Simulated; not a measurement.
Consider Mn2As, space group P4/nmm.

```cif
data_structure
_symmetry_space_group_name_H-M 'P 1'
_symmetry_Int_Tables_number 1
_cell_length_a 3.7690
_cell_length_b 3.7690
_cell_length_c 12.5560
_cell_angle_alpha 90.000
_cell_angle_beta 90.000
_cell_angle_gamma 90.000
_cell_volume 178.36
loop_
_atom_site_label
_atom_site_type_symbol
_atom_site_fract_x
_atom_site_fract_y
_atom_site_fract_z
_atom_site_occupancy
Mn1 Mn 0.00000 0.00000 0.00000 1
Mn2 Mn 0.00000 0.00000 0.50000 1
Mn3 Mn 0.50000 0.50000 0.00000 1
Mn4 Mn 0.50000 0.50000 0.50000 1
Mn5 Mn 0.50000 0.00000 0.33500 1
Mn6 Mn 0.50000 0.00000 0.83500 1
Mn7 Mn 0.00000 0.50000 0.16500 1
Mn8 Mn 0.00000 0.50000 0.66500 1
As9 As 0.50000 0.00000 0.13250 1
As10 As 0.50000 0.00000 0.63250 1
As11 As 0.00000 0.50000 0.36750 1
As12 As 0.00000 0.50000 0.86750 1
```

Computed with an electronic-structure code: PBEsol; plane-wave spin-polarised DFT, collinear, default PAW files, self-consistent single point. Settings: cutoff 420 eV, 12×12×4 k-mesh, Fermi-Dirac occupations, smearing width 0.1 eV, initial order antiferro q=(0,0,1/2) +--++-+-, supercell matrix ([1, 0, 0], [0, 1, 0], [0, 0, 2]), start orbitals atoms, PAW set soft 2, starting moments 3.5 -3.5 -3.5 3.5 3.5 -3.5 3.5 -3.5 0 0 0 0 μB. Functional: PBEsol. The cell is a database entry; whether it is the phase that this substance takes at low temperature was not checked, so the results belong to this structure alone.

In doubt: warnings of the run leave room for a lower electronic state, so energies may not be the lowest and differences between runs may mislead.

Q: What does the calculation give for the site moment?

Opposed moments of equal size cancel, so the cell has no net moment. Symmetry leaves 3 kinds of site among the 12 atoms, and equivalent atoms carry values of equal size. Of the site moment by atom, the largest in size is 3.34 μB, on Mn5.

Site moment by atom:

| atom | site moment (μB) |
| --- | --- |
| Mn1 | 2.20 |
| Mn2 | -2.20 |
| Mn3 | -2.20 |
| Mn4 | 2.20 |
| Mn5 | 3.34 |
| Mn6 | -3.34 |
| Mn7 | 3.34 |
| Mn8 | -3.34 |
| As9 | -0.03 |
| As10 | 0.03 |
| As11 | -0.03 |
| As12 | 0.03 |

Cost of the run (SCF, PBEsol, spin-polarised, Mn2As, 12 atoms, k-mesh 12×12×4, cutoff 420 eV): 3.6 min of wall time on 4 threads of Arm Neoverse V2, shared host.

[Logs and program files are shortened in this print: banners, set-up blocks, solver, clock and traceback lines can be left out without a mark of their own.]

[Logs are printed without paths, hosts, clocks, repeated set-up lines and the standing remarks that a program may print on its own settings, such as how far it seeks lower states.]

[Hosts, paths, dates, database ids (printed as entryN), source tags and the programs' standing remarks are cut or masked in the printed files.]

[Where a cell is said to come from a database of computed structures, the database is the Materials Project.]
